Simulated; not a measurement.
# Magnetic state of CoO from several starts

A self-consistent run ends on one state, which hangs on the start. Several orders of CoO are therefore started and their energies compared.

Calculated with an electronic-structure code; PBEsol with U = 3.5 eV on Co d; plane-wave spin-polarised DFT, collinear, PAW, self-consistent single point; PAW set soft_1.

### Step 1. Set-up

It takes space group R-3m (No. 166, trigonal). The conventional cell has a = 3.011 Å, b = 3.011 Å, c = 7.320 Å, α = 90.00°, β = 90.00°, γ = 120.00°. Nearest to Co lie 6 O at 2.12 Å. Nearest to O lie 6 Co at 2.12 Å. Farther neighbours and most contacts between anions are not listed.

### Step 2. Run 1 (ferro +)

A self-consistent run from these starting moments shows which magnetic state they lead to.

All moments start parallel, the simplest order.

The input, input.yaml:

```yaml
crystal:
  lattice:
    - [1.5054695445, 0.8691832468, 2.4399269062]
    - [-1.5054695445, 0.8691832468, 2.4399269062]
    - [0.0, -1.7383664936, 2.4399269062]
  atoms:
    - { symbol: Co, position: [0.0, 0.0, 0.0], spin: 3.0 }
    - { symbol: O, position: [0.5, 0.5, 0.5] }
magnetization:
  spin_polarized: true
kpoints:
  mp_grid: { grid: [12, 12, 12] }
hamiltonian:
  xc: pbesol
  hubbard:
    sites: [{ species: Co, l: d, u_eff: 3.5 }]
    projectors: ortho-atomic
  pseudopotentials: { kind: paw, paw: { folder: soft_1 }, xc_functional: pbe }
scf:
  occupations: { method: fermi_dirac, width: 0.05 }
checkpoint:
  write: ground.run
  compress: false
  write_wavefunctions: false
  write_every: 100000
```

The run is started by

```
$ dft run input.yaml --threads 4 --pin off --max-ram 8192MiB --backend cpu --events-out ev --progress --plain --runs-dir out
```

The runs that follow: order 2, typed as antiferro q=(0,1/2,1/2) +−; start 3: antiferro q=(0,0,1/2) +−; order 4, typed as antiferro q=(1/2,1/2,1/2) +−; start 5: antiferro q=(0,0,1/2) +−; start 6: ferro +; order 7, typed as antiferro q=(0,1/2,1/2) +−; ranking; check by the couplings. Settings of the main run: cutoff 420 eV, 12×12×12 k-mesh, Fermi-Dirac occupations, smearing width 0.05 eV, start orbitals atoms, PAW set soft 1.

Before running: what should come out for the largest site moment in that state?

Of the runs that finished, the antiferromagnetic state from the start «antiferro q=(1/2,1/2,1/2) +−» lies lowest, with moments up to 2.52 μB, 10 meV a magnetic atom below the next, another antiferromagnetic state. The moments on Co change by no more than 3 % between the orders, so they keep their size. The couplings rank the orders as the self-consistent runs do; the largest miss is 17.4 meV, on an order at 123 meV.

* lowest state found: antiferromagnetic (started as antiferro q=(1/2,1/2,1/2) +−)
* largest site moment in that state: 2.52 μB
* net moment a cell in that state: 0 μB
* next state: antiferromagnetic, 10.1 meV a magnetic atom higher

Measured cost of this study's runs, whether or not they are used above (PBEsol+U, spin-polarised, CoO, cutoff 420 eV), all on 4 threads of Arm Neoverse V1, shared host:

| run | atoms | k-mesh | runs | wall time |
| --- | --- | --- | --- | --- |
| SCF | 2 | 12×12×12 | 2 | 6.5 to 29 s each |
| SCF | 4 | 12×6×12 | 2 | 7.3 to 12 s each |
| SCF | 4 | 12×12×6 | 2 | 15 s each |
| SCF | 4 | 6×12×12 | 1 | 7.1 s |
| SCF, exchange couplings and bands, from a saved state | 4 | 6×12×12 | 1 | 16 min |

Each time is that of one step. Some steps read the files of earlier runs, which need not all be listed here.

[Logs and program files are shortened in this print: banners, set-up blocks, solver, clock and traceback lines can be left out without a mark of their own.]

[Logs are printed without paths, hosts, clocks, repeated set-up lines and the standing remarks that a program may print on its own settings, such as how far it seeks lower states.]

[Hosts, paths, dates, database ids (printed as entryN), source tags and the programs' standing remarks are cut or masked in the printed files.]

[Where a cell is said to come from a database of computed structures, the database is the Materials Project.]
